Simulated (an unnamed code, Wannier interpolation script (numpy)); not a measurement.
# Strain and the Hall conductivities of MgCd, part 2 of 2

Aim: follow the Hall conductivities of MgCd as the cell is strained.

unnamed code; PBE, plane waves, spinors with spin–orbit coupling; Wannier interpolation.

So far. Step 6 (Overlaps and projections): The run wrote the overlaps, projections and energies for the next step. Step 8 (SCF on spinors, the unnamed code): The run, held to time reversal, converged; its Fermi energy lies at 10.93 eV on this program's zero.

### 9. Wannier functions

Level of this step: PBE plane-wave DFT on spinors with spin-orbit coupling, PAW potentials; Wannier functions (unnamed code).

The Wannier step is made anew for this run.

Trial orbitals: Mg 3s, Mg 3p, Cd 5s, Cd 5p and Cd 4d (26 spinor functions). The windows are counted from the Fermi energy of the run before: outer to 32.7 eV above it, frozen to 2.9 eV.

input.yaml reads:

```yaml
crystal:
  lattice:
    - [3.40565102, 0.0, 0.0]
    - [0.0, 3.40565102, 0.0]
    - [0.0, 0.0, 3.61202005]
  atoms:
    - { symbol: Mg, position: [0.5, 0.5, 0.5] }
    - { symbol: Cd, position: [0.0, 0.0, 0.0] }
kpoints:
  mp_grid: { grid: [6, 6, 6] }
scf:
  occupations: { method: fermi_dirac, width: 0.05 }
  n_extra_bands: 14
  max_iter: 120
hamiltonian:
  xc: pbe
magnetization:
  noncollinear: true
  spin_orbit: true
checkpoint:
  read: ck
output:
  wannier:
    kmesh: [4, 4, 4]
    projections:
      - { species: Mg, l: s, shell: 3 }
      - { species: Mg, l: p, shell: 3 }
      - { species: Cd, l: s, shell: 5 }
      - { species: Cd, l: p, shell: 5 }
      - { species: Cd, l: d, shell: 4 }
    seedname: w
    disentanglement: { window: [1.24, 43.67], frozen_window: [1.24, 13.78] }
```

Run with:

```sh
> dft run input.yaml --threads 2 --pin off --max-ram 5120MiB --backend cpu --events-out ev --progress --plain --runs-dir out
```

Numbers of over 12 decimals in the logs are rounded to 6 here.

Output:

```text
[...]
Crystal: 2 atoms, lattice volume = 41.894 Å³
Basis set: ecut = 420 eV, 809 PW (Γ)
Bands: 44, of which v1, the nominal top of the filled ones, is band 30 counted from 1 (29 counted from 0)
Symmetry: 16 space group operations + 16 with time reversal
[...]
k-points: 40 of 216
Projection manifold: j_resolved (fully-relativistic pseudo-atomic orbitals)
[...]
k-point 0: bands = [... 26 lower, 2.5898, 2.5898, 13.7054, 13.7054, 15.0723, 15.0723, 15.2689, 15.2689, ... 10 higher]
  k-point 1: bands = [... 26 lower, 2.9399, 2.9399, 11.2105, 11.2105, 15.4246, 15.4246, 15.6419, 15.6419, ... 10 higher]
  k-point 2: bands = [... 26 lower, 4.0156, 4.0156, 8.2686, 8.2686, 16.4458, 16.4458, 16.6861, 16.6861, ... 10 higher]
  k-point 39: bands = [... 26 lower, 11.4644, 11.4644, 11.8005, 11.8005, 11.8887, 11.8887, 12.3749, 12.3749, ... 10 higher]
[key lines of the parts left out:]
SCF converged after 2 iterations
Magnetization: |M| = 0.0000 μB,  M = (+0.0000, +0.0000, +0.0000) μB
Free energy (F): -10181.193978 eV
Fermi energy:    10.928278 eV
```

The job ended after 29 s (2 threads of Arm Neoverse V1, shared host; peak memory 0.54 GiB; 55 s of CPU time).

The run warns that some states missed the solver's threshold; the test on the path below shows whether that reached the model.

The run wrote the overlaps, projections and energies for the next step.

### 10. Berry-phase sums

The script again builds its own model from the overlaps and sums it.

berry.in reads:

```
seed = w
model = projections
fermi_energy = 10.92828
temperature = 300
threads = 2
electrons = 14
meshes = 20 20 20  40 40 40  60 60 60
reduce_mesh = true
outer_window = 1.24 42.00
frozen_window = 1.24 13.93
subspace_iterations = 15
spread_steps = 150
start = atomic
l_leaves_out = 2 4  # p shells of the metals
broadening = 0.05
bands_file = bands.tsv
path = 0 0 0  0 0.5 0  0.5 0.5 0  0 0 0  0 0 0.5  0 0.5 0.5
check_window = 1.5
```

Run with:

```sh
> python berry.py berry.in
```

Output:

```text
Wannier interpolation of Berry-phase quantities

 bands 88, functions 26, k-points 64 (4 4 4), neighbours 6
 states in the outer window: 54 to 70; frozen: 14 to 24
 subspace: Omega_I = 24.1599 A^2 after 15 iterations; least singular value of the projections 1.43e-01; spread descent 26 steps; share on the trial orbitals 0.9881
 total spread 39.0510 A^2
   n      centre (A)                     spread (A^2)
   1    1.7028    1.7028    1.8060     2.0763
   2    1.7028    1.7028    1.8060     2.0763
   3    1.7028    1.7028    1.8060     2.0336
   4    1.7028    1.7028    1.8060     2.0336
   5    1.7028    1.7028    1.8060     1.9562
   6    1.7028    1.7028    1.8060     1.9562
[...]
sums are averaged over 32 operations of the point group (16 with time reversal)
 Fermi level of the model for 14 electrons at 300 K: 10.8215 eV (-107 meV from the typed one)

 bands on the path within 1.5 eV of the Fermi level: miss against the run's own, r.m.s. 137.3 meV, largest 372 meV (172 levels)
 model ready after 6 s

 anomalous Hall conductivity at the Fermi level (S/cm)
   mesh            T = 0: yz          zx          xy    |  T: yz          zx          xy       seconds   points summed
   20   20   20          0.0         0.0         0.0  |         0.0         0.0         0.0       5.1      8000
   40   40   40          0.0         0.0         0.0  |         0.0         0.0         0.0       5.1      8064
   60   60   60          0.0         0.0         0.0  |         0.0         0.0         0.0      11.4     18432
 mesh 20 20 20: spin Hall z:xy x:yz y:zx      14.1     -28.7     -37.4; orbital      70.3      70.8      81.6; Nernst   0.000   0.000   0.000
 mesh 40 40 40: spin Hall z:xy x:yz y:zx      22.0      -4.5      -3.2; orbital      72.2      69.7      85.0; Nernst   0.000   0.000   0.000
 mesh 60 60 60: spin Hall z:xy x:yz y:zx      33.5       0.1      -4.1; orbital      73.3      69.8      83.3; Nernst   0.000   0.000   0.000
 largest part removed by the averaging on the shifted mesh 20 20 20 (noise of model and mesh): ahc 0, shc 6, ohc 7

 at the Fermi level, T = 300 K: states below 13.999, density of states 0.637 /eV a cell
[...]
plasma energies xx yy zz (eV):    8.385    8.385    9.229
[...]
spin Hall conductivity ((hbar/e) S/cm); rows current, columns field
   x         0.0        0.0        0.0
             0.0        0.0        0.1
             0.0        4.1        0.0
   y         0.0        0.0       -0.1
             0.0        0.0        0.0
            -4.1        0.0        0.0
   z         0.0       33.5        0.0
           -33.5        0.0        0.0
             0.0        0.0        0.0
 orbital (atom-centred) Hall conductivity ((hbar/e) S/cm); rows current, columns field
   x         0.0        0.0        0.0
             0.0        0.0       69.8
             0.0      -83.3        0.0
   y         0.0        0.0      -69.8
             0.0        0.0        0.0
            83.3        0.0        0.0
   z         0.0       73.3        0.0
           -73.3        0.0        0.0
             0.0        0.0        0.0
[...]
done after 28 s
```

Run time: 29 s. Hardware: 2 threads; peak memory 0.28 GiB; 52 s of CPU time.

The model misses the run's bands near the Fermi energy by more than 50 meV r.m.s. or 400 meV, so its sums are not taken as properties.

This step gave:

```yaml
least_singular_value_of_the_projections: 0.1434
miss_along_the_path_near_the_fermi_energy_r_m_s: 0.1373 eV
miss_along_the_path_near_the_fermi_energy_largest: 0.3720 eV
```

### 11. Summary of results

```
comparison : none obtained
```

What this shows: Fewer than two runs gave values that stand (unstrained: the model missed its limits, volume strain +0.060: the model missed its limits and axial strain +0.040: the model missed its limits), so the series gives no comparison.

[Logs and program files are shortened in this print: banners, set-up blocks, solver, clock and traceback lines can be left out without a mark of their own.]

[Logs are printed without paths, hosts, clocks, repeated set-up lines and the standing remarks that a program may print on its own settings, such as how far it seeks lower states.]

[Hosts, paths, dates, database ids (printed as entryN), source tags and the programs' standing remarks are cut or masked in the printed files.]

[Where a cell is said to come from a database of computed structures, the database is the Materials Project.]

[Lattice constants of own cells that a recipe calls measured were typed without a cited source.]
